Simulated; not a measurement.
# The substitutional impurity Te_C in SiC (P6_3mc) at charge +1

One charge state (+1) of a substitutional impurity in SiC (P6_3mc), run in a cell of 108 host atoms with 1 C taken out and 1 Te put in.

Main program and level: unnamed code; plane-wave PAW DFT, r2SCAN and PBEsol; relaxation and single points of a defect supercell at fixed charge in a uniform background.

## 1. Starting point

The cell holds 108 atoms: 54 Si, 53 C and 1 Te. Cell: a = 9.236 Å, b = 9.236 Å, c = 15.108 Å, α = 90.0°, β = 90.0°, γ = 120.0°. It derives from SiC (space group P6_3mc). Nearest the centre at fractional (0.667, 0.667, 0.374): Te104 at 0.00 Å, Si62 at 1.88 Å, Si98 at 1.88 Å, Si50 at 1.88 Å, Si101 at 1.89 Å, C70 at 3.08 Å, C106 at 3.08 Å, C58 at 3.08 Å. The cell carries charge +1.

Known beforehand: the electronic dielectric constant, (7.09, 7.09, 7.35), and the static one, (10.43, 10.43, 10.95), computed on the host (DFPT, PBEsol, on the r2SCAN cell), and a cell off the functional's own equilibrium shifts the ionic part.

The cell's shortest repeat is 9.2 Å.

Spin is on, and the cell's moment is fixed at 1 μB.

## 2. Relaxing the atoms, r2SCAN

Random displacements of about 0.05 Å break the site symmetry at the start, so that the relaxation can reach a distorted minimum if there is one. Forces are taken at one point at (¼, ¼, ¼). The cell holds 1 electron fewer than the neutral one, with a uniform background that keeps it neutral on the whole. The electron count is odd, so at least one spin is unpaired; this run locks the moment at 1 μB.

qp1_M1.relax/input.yaml

```yaml
crystal:
  lattice:
    - [9.23599493, 0.0, 0.0]
    - [-4.61799746, 7.99860624, 0.0]
    - [0.0, 0.0, 15.1078644]
  atoms:
    - { symbol: Si, position: [0.11111111, 0.22222222, 0.8329854] }
    - { symbol: Si, position: [0.22222222, 0.11111111, 0.3329854] }
[... 2 atom lines left out ...]
    - { symbol: Si, position: [0.0, 0.0, 0.49972248] }
[... 2 atom lines left out ...]
    - { symbol: C, position: [0.0, 0.0, 0.37436694] }
[... 5 atom lines left out ...]
    - { symbol: Si, position: [0.22222222, 0.44444444, 0.3329854] }
[... 7 atom lines left out ...]
    - { symbol: C, position: [0.22222222, 0.44444444, 0.20799668] }
    - { symbol: C, position: [0.22222222, 0.44444444, 0.54152848] }
[... 2 atom lines left out ...]
    - { symbol: Si, position: [0.22222222, 0.77777778, 0.3329854] }
[... 1 atom line left out ...]
    - { symbol: Si, position: [0.11111111, 0.88888889, 0.16650102] }
    - { symbol: Si, position: [0.0, 0.66666667, 0.49972248] }
[... 2 atom lines left out ...]
    - { symbol: C, position: [0.0, 0.66666667, 0.37436694] }
[... 1 atom line left out ...]
    - { symbol: C, position: [0.22222222, 0.77777778, 0.20799668] }
[... 3 atom lines left out ...]
    - { symbol: Si, position: [0.55555556, 0.11111111, 0.3329854] }
[... 1 atom line left out ...]
    - { symbol: Si, position: [0.44444444, 0.22222222, 0.16650102] }
[... 9 atom lines left out ...]
    - { symbol: Si, position: [0.55555556, 0.44444444, 0.3329854] }
    - { symbol: Si, position: [0.55555556, 0.44444444, 0.66650102] }
    - { symbol: Si, position: [0.44444444, 0.55555556, 0.16650102] }
    - { symbol: Si, position: [0.33333333, 0.33333333, 0.49972248] }
[... 2 atom lines left out ...]
    - { symbol: C, position: [0.33333333, 0.33333333, 0.37436694] }
[... 1 atom line left out ...]
    - { symbol: C, position: [0.55555556, 0.44444444, 0.20799668] }
    - { symbol: C, position: [0.55555556, 0.44444444, 0.54152848] }
[... 2 atom lines left out ...]
    - { symbol: Si, position: [0.55555556, 0.77777778, 0.3329854] }
    - { symbol: Si, position: [0.55555556, 0.77777778, 0.66650102] }
    - { symbol: Si, position: [0.44444444, 0.88888889, 0.16650102] }
    - { symbol: Si, position: [0.33333333, 0.66666667, 0.49972248] }
[... 2 atom lines left out ...]
    - { symbol: C, position: [0.33333333, 0.66666667, 0.37436694] }
[... 1 atom line left out ...]
    - { symbol: C, position: [0.55555556, 0.77777778, 0.20799668] }
    - { symbol: C, position: [0.55555556, 0.77777778, 0.54152848] }
[... 2 atom lines left out ...]
    - { symbol: Si, position: [0.88888889, 0.11111111, 0.3329854] }
[... 2 atom lines left out ...]
    - { symbol: Si, position: [0.66666667, 0.0, 0.49972248] }
[... 2 atom lines left out ...]
    - { symbol: C, position: [0.66666667, 0.0, 0.37436694] }
[... 1 atom line left out ...]
    - { symbol: C, position: [0.88888889, 0.11111111, 0.20799668] }
    - { symbol: C, position: [0.88888889, 0.11111111, 0.54152848] }
[... 2 atom lines left out ...]
    - { symbol: Si, position: [0.88888889, 0.44444444, 0.3329854] }
[... 1 atom line left out ...]
    - { symbol: Si, position: [0.77777778, 0.55555556, 0.16650102] }
    - { symbol: Si, position: [0.66666667, 0.33333333, 0.49972248] }
[... 2 atom lines left out ...]
    - { symbol: C, position: [0.66666667, 0.33333333, 0.37436694] }
[... 1 atom line left out ...]
    - { symbol: C, position: [0.88888889, 0.44444444, 0.20799668] }
    - { symbol: C, position: [0.88888889, 0.44444444, 0.54152848] }
[... 2 atom lines left out ...]
    - { symbol: Si, position: [0.88888889, 0.77777778, 0.3329854] }
    - { symbol: Si, position: [0.88888889, 0.77777778, 0.66650102] }
    - { symbol: Si, position: [0.77777778, 0.88888889, 0.16650102] }
    - { symbol: Si, position: [0.66666667, 0.66666667, 0.49972248] }
[... 2 atom lines left out ...]
    - { symbol: Te, position: [0.66666667, 0.66666667, 0.37436694] }
[... 1 atom line left out ...]
    - { symbol: C, position: [0.88888889, 0.77777778, 0.20799668] }
    - { symbol: C, position: [0.88888889, 0.77777778, 0.54152848] }
    - { symbol: C, position: [0.77777778, 0.88888889, 0.04152848] }
  host:
    repeats: [3, 3, 1]
    atoms:
      - { symbol: Si, position: [0.33333333, 0.66666667, 0.8329854] }
      - { symbol: Si, position: [0.66666667, 0.33333333, 0.3329854] }
      # ... 10 more atoms of the perfect host
total_charge: 1
basis:
  ecutwfc: 500
  xc_grid: 2
hamiltonian:
  xc: r2scan
  pseudopotentials: { kind: paw, paw: { folder: soft_1 } }
kpoints:
  mp_grid: { grid: [1, 1, 1], shift: [0.25, 0.25, 0.25] }
magnetization:
  spin_polarized: true
  initial_magnetization: 1
  spin_locking: { lock_magnetization: hard }
scf:
  occupations: { method: fixed }
  max_iter: 80
output:
  forces: true
  charged_corrections:
    epsilon: [7.09, 7.09, 7.35]
    static_epsilon: [10.43, 10.43, 10.95]
    defect_position: [0.666667, 0.666667, 0.374367]
relax:
  f_tol: 0.02
  max_steps: 80
  random_displacement: { amplitude: 0.05, seed: 3870 }
checkpoint:
  write: "../qp1_M1.relax.run"
  compress: false
  write_wavefunctions: true
  write_every: 100000
```

Run with:

```sh
> dft run input.yaml --threads 4 --pin off --max-ram 15073MiB --backend cpu --events-out ev --progress --plain --runs-dir out
```

Numbers of over 12 decimals in the logs are rounded to 6 here.

The program printed:

```text
[... repeated set-up lines and file paths are left out, and long positions are rounded to six places ...]
Warning: This run holds its total moment fixed (magnetization.spin_locking.lock_magnetization: hard) and mixes its density by anderson or broyden (scf.mixing.algorithm, typed or taken by auto). [...]
Engine: dft, aarch64-unknown-linux-gnu
Pseudopotentials: kind: paw
Pseudopotential: Si, paw, valence charge 4, recommended cutoff 500 eV (meta_gga), soft_1/Si.paw
Pseudopotential: C, paw, valence charge 4, recommended cutoff 500 eV (meta_gga), soft_1/C.paw
Pseudopotential: Te, paw, valence charge 16, recommended cutoff 500 eV (meta_gga), soft_1/Te.paw
Functional definition: r2SCAN
  parameter k0 = 0.174
  parameter k1 = 0.065
  parameter a1 = 4.9479
  exchange = r2scan_x(k0 = k0, k1 = k1, a1 = a1)
  correlation = r2scan_c
Crystal: 108 atoms, lattice volume = 1116.095 Å³
Basis set: ecut = 500 eV, 28399 PW (Γ), exchange–correlation on 144×144×240 points (8 copies of the dense FFT grid, shifted against one another)
Bands: 330, of which v1, the nominal top of the filled ones, is band 222 counted from 1 (221 counted from 0)
Symmetry: 1 space group operations
k-points: 1
Non-local potential: Si, projectors of the file, l = 0: 2, l = 1: 2, l = 2: 1
Non-local potential: C, projectors of the file, l = 0: 2, l = 1: 2, l = 2: 1
Non-local potential: Te, projectors of the file, l = 0: 2, l = 1: 2, l = 2: 2, l = 3: 1
PAW form: soft (Blöchl's): semilocal exchange-correlation on the pseudo side does not see the compensation charge
PAW frozen core: Si, regenerated for the run's functional (the file was generated under x = pbe(κ = 0.804, μ = 0.219515), c = pbe(β = 0.066725))
PAW frozen core: C, regenerated for the run's functional (the file was generated under x = pbe(κ = 0.804, μ = 0.219515), c = pbe(β = 0.066725))
PAW frozen core: Te, regenerated for the run's functional (the file was generated under x = pbe(κ = 0.804, μ = 0.219515), c = pbe(β = 0.066725))
PAW one-centre angular grid: Si, 302 points (default); XC on 160 Gauss nodes
PAW one-centre angular grid: C, 302 points (default); XC on 219 of its mesh's 2255 points in the sphere
PAW one-centre angular grid: Te, 590 points (default); XC on 160 Gauss nodes
Initial density: superposition of atomic densities (chi_scale 0.1, normalization cell)
Starting moments: Σ|m| = 1 μB on 108 of 108 sites
Initial wavefunctions: pseudopotential atomic-orbital guess
Functional: x = r2scan, c = r2scan; τ floored in thin density (d = 2e-4 eV/Å³)
SCF iter   1: F=—  HF=-54934.735056 eV  |F-HF|=—  |Δ(HF+E_count)|=         —  Δρ=7.25e-2 (↑7.20e-2 ↓7.25e-2)  dr2=2.94e2  dr2_τ=7.44e0  dr2_m=7.70e-3  M=1.000 μB ∫|m|=1.001 μB  β_m=1.20  ethr=3.10e-3  ⟨swp⟩=5.0  Hψ=2248  notcnv=0  defer=208
preconditioner: auto → Resta (q_TF=auto, 2.339 Å⁻¹)  ε∞=3.8  [insulator: Δε(μ)=0.165 eV  Ē_g=13.759 eV  n_scr=244 (ndim 8)  ℏωp=23.1 eV  f_vac=0.000  ε∞_Penn≈3.8]
spin=Collinear: Resta preconditioning applied to the charge; magnetization (m = ρ↑ − ρ↓) channel mixes plain (no charge-response kernel on spin).
SCF iter   2: F=—  HF=-54877.252173 eV  |F-HF|=—  |Δ(HF+E_count)|=    5.75e1  Δρ=4.19e-2 (↑4.19e-2 ↓4.18e-2)  dr2=9.46e1  dr2_τ=4.02e-1  dr2_m=1.84e-3  M=1.000 μB ∫|m|=1.099 μB  β_m=1.20  ethr=3.10e-3  ⟨swp⟩=3.5  Hψ=1124  notcnv=0  defer=213  κ⁻¹=1.0e0(r=1)
SCF iter   3: F=—  HF=-54859.776909 eV  |F-HF|=—  |Δ(HF+E_count)|=    1.75e1  Δρ=1.59e-2 (↑1.59e-2 ↓1.59e-2)  dr2=7.97e0  dr2_τ=3.53e-2  dr2_m=4.85e-4  M=1.000 μB ∫|m|=1.177 μB  β_m=1.20  ethr=3.10e-3  ⟨swp⟩=4.0  Hψ=1124  notcnv=0  defer=213  κ⁻¹=5.9e-2(r=2)
SCF iter   4: F=—  HF=-54860.518517 eV  |F-HF|=—  |Δ(HF+E_count)|=   7.42e-1  Δρ=1.05e-2 (↑1.05e-2 ↓1.05e-2)  dr2=2.94e0  dr2_τ=1.49e-2  dr2_m=7.32e-5  M=1.000 μB ∫|m|=1.175 μB  β_m=1.20  ethr=1.80e-3  ⟨swp⟩=3.0  Hψ=987  notcnv=0  defer=213  κ⁻¹=3.8e-3(r=3)
SCF iter   5: F=—  HF=-54861.002791 eV  |F-HF|=—  |Δ(HF+E_count)|=   4.84e-1  Δρ=1.34e-3 (↑1.32e-3 ↓1.34e-3)  dr2=9.81e-2  dr2_τ=8.07e-4  dr2_m=3.17e-4  M=1.000 μB ∫|m|=1.160 μB  β_m=1.20  ethr=6.64e-4  ⟨swp⟩=4.0  Hψ=899  notcnv=0  defer=213  κ⁻¹=6.0e-5(r=4)
SCF iter   6: F=—  HF=-54860.996121 eV  |F-HF|=—  |Δ(HF+E_count)|=   6.67e-3  Δρ=7.19e-4 (↑7.19e-4 ↓7.12e-4)  dr2=2.23e-2  dr2_τ=1.87e-4  dr2_m=5.64e-5  M=1.000 μB ∫|m|=1.154 μB  β_m=1.20  ethr=2.21e-5  ⟨swp⟩=4.0  Hψ=1014  notcnv=0  defer=213  κ⁻¹=4.9e-5(r=5)
SCF iter   7: F=—  HF=-54861.000906 eV  |F-HF|=—  |Δ(HF+E_count)|=   4.79e-3  Δρ=3.89e-4 (↑3.89e-4 ↓3.83e-4)  dr2=4.06e-3  dr2_τ=2.41e-5  dr2_m=2.91e-5  M=1.000 μB ∫|m|=1.153 μB  β_m=1.20  ethr=5.03e-6  ⟨swp⟩=3.5  Hψ=1008  notcnv=0  defer=213  κ⁻¹=7.9e-6(r=6)
SCF iter   8: F=—  HF=-54861.001638 eV  |F-HF|=—  |Δ(HF+E_count)|=   7.32e-4  Δρ=1.94e-4 (↑1.93e-4 ↓1.94e-4)  dr2=1.20e-3  dr2_τ=6.27e-6  dr2_m=3.19e-6  M=1.000 μB ∫|m|=1.155 μB  β_m=1.20  ethr=9.16e-7  ⟨swp⟩=3.0  Hψ=1001  notcnv=0  defer=213  κ⁻¹=2.1e-6(r=7)
SCF iter   9: F=—  HF=-54861.002108 eV  |F-HF|=—  |Δ(HF+E_count)|=   4.70e-4  Δρ=4.96e-5 (↑4.54e-5 ↓4.96e-5)  dr2=1.10e-4  dr2_τ=8.55e-7  dr2_m=1.17e-6  M=1.000 μB ∫|m|=1.155 μB  β_m=1.20  ethr=2.72e-7  ⟨swp⟩=2.5  Hψ=988  notcnv=0  defer=213  κ⁻¹=5.1e-7(r=8)
SCF iter  10: F=—  HF=-54861.002125 eV  |F-HF|=—  |Δ(HF+E_count)|=   1.71e-5  Δρ=2.11e-5 (↑2.08e-5 ↓2.11e-5)  dr2=2.02e-5  dr2_τ=9.29e-8  dr2_m=5.21e-7  M=1.000 μB ∫|m|=1.155 μB  β_m=1.20  ethr=2.48e-8  ⟨swp⟩=2.5  Hψ=865  notcnv=0  defer=213  κ⁻¹=1.3e-7(r=8)
SCF iter  11: F=—  HF=-54861.002125 eV  |F-HF|=—  |Δ(HF+E_count)|=   2.18e-7  Δρ=1.25e-5 (↑1.25e-5 ↓1.23e-5)  dr2=6.36e-6  dr2_τ=3.28e-8  dr2_m=7.61e-8  M=1.000 μB ∫|m|=1.155 μB  β_m=1.20  ethr=2.26e-9  ⟨swp⟩=5.5  Hψ=2149  notcnv=0  κ⁻¹=8.1e-7(r=8)
SCF iter  12: F=-54861.002125 eV  HF=-54861.002124 eV  |F-HF|=1.13e-7  |Δ(HF+E_count)|=   9.94e-7  Δρ=6.66e-6 (↑6.27e-6 ↓6.66e-6)  dr2=1.26e-6  dr2_τ=8.02e-9  dr2_m=3.54e-8  M=1.000 μB ∫|m|=1.155 μB  ethr=1.44e-9  ⟨swp⟩=4.5  Hψ=1881  notcnv=0
SCF 1 converged in 12 iterations: F = -54861.002125 eV  dr2 = 1.26e-6
  greatest PAW one-centre occupation: 1.000 electrons in one spin orbital (limit 2), on the Te atom at site 103 (counted from 0), in its partial waves of l = 2
relax step   1: F+E_penalty+E_count = -54861.00212451 eV  Δ(F+E_penalty+E_count) = +0.000e0 eV  max|allowed force component| = 3.158e1 eV/Å  Δτ_max = 0.0000 Å  (12 SCF iters, dr2 threshold 1.00e-5 eV, accepted)
[... the SCF cycles and remarks between the steps are left out from here to the last step ...]
[...]
relax step  12: F+E_penalty+E_count = -54882.24225433 eV  Δ(F+E_penalty+E_count) = +4.305e-1 eV  max|allowed force component| = 1.686e0 eV/Å  Δτ_max = 0.1899 Å  (7 SCF iters, dr2 threshold 1.00e-4 eV, rejected (line search))
relax step  13: F+E_penalty+E_count = -54882.68561591 eV  Δ(F+E_penalty+E_count) = -1.288e-2 eV  max|allowed force component| = 1.497e-1 eV/Å  Δτ_max = 0.0184 Å  (13 SCF iters, accepted)
relax step  14: F+E_penalty+E_count = -54882.68982759 eV  Δ(F+E_penalty+E_count) = -4.212e-3 eV  max|allowed force component| = 6.636e-2 eV/Å  Δτ_max = 0.0247 Å  (7 SCF iters, dr2 threshold 4.56e-6 eV, accepted)
relax step  15: F+E_penalty+E_count = -54882.69043876 eV  Δ(F+E_penalty+E_count) = -6.112e-4 eV  max|allowed force component| = 6.784e-3 eV/Å  Δτ_max = 0.0075 Å  (7 SCF iters, dr2 threshold 8.66e-7 eV, accepted)
iter 1 solved again at ethr=2.54e-11 eV; its pass at ethr=3.10e-3 eV (dr2=1.13e-7 eV) is discarded
SCF iter   1: F=—  HF=-54882.690439 eV  |F-HF|=—  |Δ(HF+E_count)|=         —  Δρ=1.82e-6 (↑1.82e-6 ↓1.69e-6)  dr2=1.13e-7  dr2_τ=3.15e-10  dr2_m=1.43e-9  M=1.000 μB ∫|m|=1.149 μB  β_m=1.20  ethr=2.54e-11  ⟨swp⟩=1.0  Hψ=1486  notcnv=0  defer=213
SCF iter   2: F=-54882.690439 eV  HF=-54882.690439 eV  |F-HF|=1.17e-8  |Δ(HF+E_count)|=   1.61e-8  Δρ=1.30e-6 (↑1.30e-6 ↓1.28e-6)  dr2=6.23e-8  dr2_τ=1.79e-10  dr2_m=8.92e-11  M=1.000 μB ∫|m|=1.149 μB  ethr=2.26e-11  ⟨swp⟩=2.0  Hψ=1714  notcnv=0
SCF 16 converged in 2 iterations: F = -54882.690439 eV  dr2 = 6.23e-8
relax step  16: F+E_penalty+E_count = -54882.69043878 eV  Δ(F+E_penalty+E_count) = -1.445e-8 eV  max|allowed force component| = 6.759e-3 eV/Å  Δτ_max = 0.0000 Å  (2 SCF iters, accepted)
NSCF: frozen V_eff on 1 k-points
the band table was solved once a step of the walk had ended and its energy, with any forces and stress, was formed, with the checks that follow a solve (3403 applications of the Hamiltonian). They found nothing against the state; [...]
iter 1 solved again at ethr=1.40e-11 eV; its pass at ethr=3.10e-3 eV (dr2=6.21e-8 eV) is discarded
SCF iter   1: F=—  HF=-54882.690439 eV  |F-HF|=—  |Δ(HF+E_count)|=         —  Δρ=1.30e-6 (↑1.30e-6 ↓1.28e-6)  dr2=6.21e-8  dr2_τ=1.79e-10  dr2_m=9.14e-11  M=1.000 μB ∫|m|=1.149 μB  β_m=1.20  ethr=1.40e-11  ⟨swp⟩=1.0  Hψ=1834  notcnv=0
SCF iter   2: F=-54882.690439 eV  HF=-54882.690439 eV  |F-HF|=9.98e-9  |Δ(HF+E_count)|=   8.09e-9  Δρ=9.79e-7 (↑9.79e-7 ↓9.68e-7)  dr2=3.49e-8  dr2_τ=9.49e-11  dr2_m=5.77e-12  M=1.000 μB ∫|m|=1.149 μB  ethr=1.40e-11  ⟨swp⟩=3.0  Hψ=1123  notcnv=0
SCF 17 converged in 2 iterations: F = -54882.690439 eV  dr2 = 3.49e-8
NSCF: frozen V_eff on 1 k-points
the band table was solved once a step of the walk had ended and its energy, with any forces and stress, was formed, with the checks that follow a solve (2121 applications of the Hamiltonian). They found nothing against the state; [...]
SCF converged after 2 iterations
Stability not checked: this state was not tested for a lower state beside it, because the mixer in use, unlike msr1, does not test its closes by its own steps (another_mixer; see scf.mixing.algorithm and scf.lower_state_search)
Magnetization: 1.0000 μB (222.0000 up, 221.0000 down)
Absolute magnetization: 1.1536 μB (∫|ρ↑−ρ↓|, with the PAW one-centre terms)
Spin contamination: 0.0054 ħ² per cell (⟨S²⟩ above its minimum at these occupations)
Per-site moments (μB) at R_I (Å): [(0.000132188, 0.774635), (0.00690339, 0.770381), (9.048638685672675e-5, 0.774678), [... 105 left out ...]
Free energy (F): -54882.690439 eV
Harris-Foulkes:  -54882.690439 eV  (|F-HF|=9.98e-9)
Internal energy: -54882.690439 eV  (E = F + TS)
E sigma→0 (E₀):  -54882.690439 eV
Fermi energy:    11.612465 (↑ 11.612465, ↓ 9.455661) eV
--- Per-component energies (eV) ---
  E_band       = 1203.458190
  E_kinetic    = 7317.673715
  E_local      = -6884.956205  (includes V_loc(G=0)·N_el)
  E_nonlocal   = 2430.180905
  E_hartree    = 2683.667505
  E_xc         = -5547.652644
  E_vxc        = -6411.329316  (∫ρ·V_xc dr)
  E_paw        = -38074.305487  (= ΣΔE_a)
  E_vpaw       = -914.702666  (= ΣTr[D̂ρ^β])
  E_aug_tail   = 0.000817  (compensation charges beyond the density's cutoff)
  E_vtau       = 299.255397  (kinetic-family band-sum trace: ∫τ·v_τ [+ j·A + Jᵃ·Aᵃ] dr)
  E_ewald      = -16802.143515
  E_core_change = -5.155530  (= ΣΔE_core)
  E_smearing   = -0.000000  (= −TS)
  E_closure    = -0.000000  (closes the sum)
  E_deformation_potential = 18.381261  (in the stress; not in F)
  Σ components = -54882.690439   (vs F -54882.690439, Δ=0.00e0)
--- Forces (eV/Å), atoms counted from 1 ---
  atom   1  Si    -0.00010023    -0.00032068    -0.00037713
  atom   2  Si    -0.00014087    -0.00388036    -0.00231139
  [... 47 atoms left out ...]
  atom  50  Si    -0.00115143     0.00404559     0.00270503
  [... 7 atoms left out ...]
  atom  58  C     -0.00042301    -0.00230975     0.00120323
  [... 3 atoms left out ...]
  atom  62  Si    -0.00468062    -0.00136936    -0.00510503
  [... 5 atoms left out ...]
  atom  68  C      0.00188732    -0.00341768     0.00182333
  [... 1 atom left out ...]
  atom  70  C      0.00167044    -0.00038102    -0.00014786
  [... 9 atoms left out ...]
  atom  80  C      0.00039821     0.00292162     0.00069506
  [... 17 atoms left out ...]
  atom  98  Si     0.00173109     0.00092690    -0.00251755
  [... 2 atoms left out ...]
  atom 101  Si     0.00047313    -0.00171778    -0.00184664
  [... 2 atoms left out ...]
  atom 104  Te     0.00673734    -0.00327917    -0.00204381
  [... 1 atom left out ...]
  atom 106  C     -0.00149642    -0.00126416     0.00003267
  [... 2 atoms left out ...]
  max |Σ_I F_I| component: 2.54e-2 eV/Å
--- Charged-cell corrections in eV (Makov–Payne, q = +1.000 e, ε = [10.430, 10.430, 10.950]) ---
  F (periodic)     = -54882.690439  (uncorrected; the corrections below are reported, never added to it)
  E_corr1          = +0.166523  (monopole, q²α_M/2ε̄L, of the cell on which ε is isotropic)
  F Makov-Payne    = -54882.523916  (F + E_corr1; no measured alignment; for a localised charge, not one spread in a band: unchecked)
  no potential alignment in this run, which stands beside a crystal: run the host's input off dft write-host-input, and read the two finished runs by dft place-levels (neither reads a slab, a wire or a sheet, whose cell leaves a vacuum)
--- Band table (eV) ---
  k-point 0 ↑: bands = ["-27.7263", "-27.7208", "-27.6906", "-27.6720", [... 322 left out ...] "18.3540", "18.4144", "18.4463", "18.4524"]
  k-point 0 ↓: bands = ["-27.7223", "-27.7142", "-27.6844", "-27.6673", [... 322 left out ...] "18.3668", "18.4288", "18.4609", "18.4685"]
--- Relaxed structure (16 steps of the walk, 15 accepted, 0 SCFs on fresh bases) ---
  F+E_penalty+E_count = -54882.69043878 eV   max|allowed force component| = 6.759e-3 eV/Å
  atoms:
    - { symbol: Si, position: [0.111002, 0.221835, 0.833127] }
    - { symbol: Si, position: [0.219926, 0.107359, 0.331122] }
    [... 47 atoms left out ...]
    - { symbol: Si, position: [0.528369, 0.395968, 0.322554] }
    [... 7 atoms left out ...]
    - { symbol: C, position: [0.552027, 0.439441, 0.203067] }
    [... 3 atoms left out ...]
    - { symbol: Si, position: [0.530544, 0.800873, 0.322668] }
    [... 5 atoms left out ...]
    - { symbol: C, position: [0.326624, 0.667034, 0.374579] }
    [... 1 atom left out ...]
    - { symbol: C, position: [0.552110, 0.780381, 0.202995] }
    [... 9 atoms left out ...]
    - { symbol: C, position: [0.665594, 0.005835, 0.374795] }
    [... 17 atoms left out ...]
    - { symbol: Si, position: [0.957246, 0.813563, 0.318259] }
    [... 2 atoms left out ...]
    - { symbol: Si, position: [0.665522, 0.667052, 0.528414] }
    [... 2 atoms left out ...]
    - { symbol: Te, position: [0.676886, 0.672180, 0.373072] }
    [... 1 atom left out ...]
    - { symbol: C, position: [0.890643, 0.779618, 0.201203] }
    [... 2 atoms left out ...]
```

It took 18 min on 4 threads of Arm Neoverse V1, shared host; peak memory 5.4 GiB; 72 min of CPU time.

(Part 1 of 3 ends here.)

[Logs are printed without paths, hosts, clocks, repeated set-up lines and the standing remarks that a program may print on its own settings, such as how far it seeks lower states.]

[Hosts, paths, dates, database ids (printed as entryN), source tags and the programs' standing remarks are cut or masked in the printed files.]

[A defect's name tells the site on which it was built; relaxed atoms can leave that site.]

[For some hosts the program warned that the k-mesh of the response run may be too coarse for force constants and the static dielectric constant; such warnings are not shown here.]
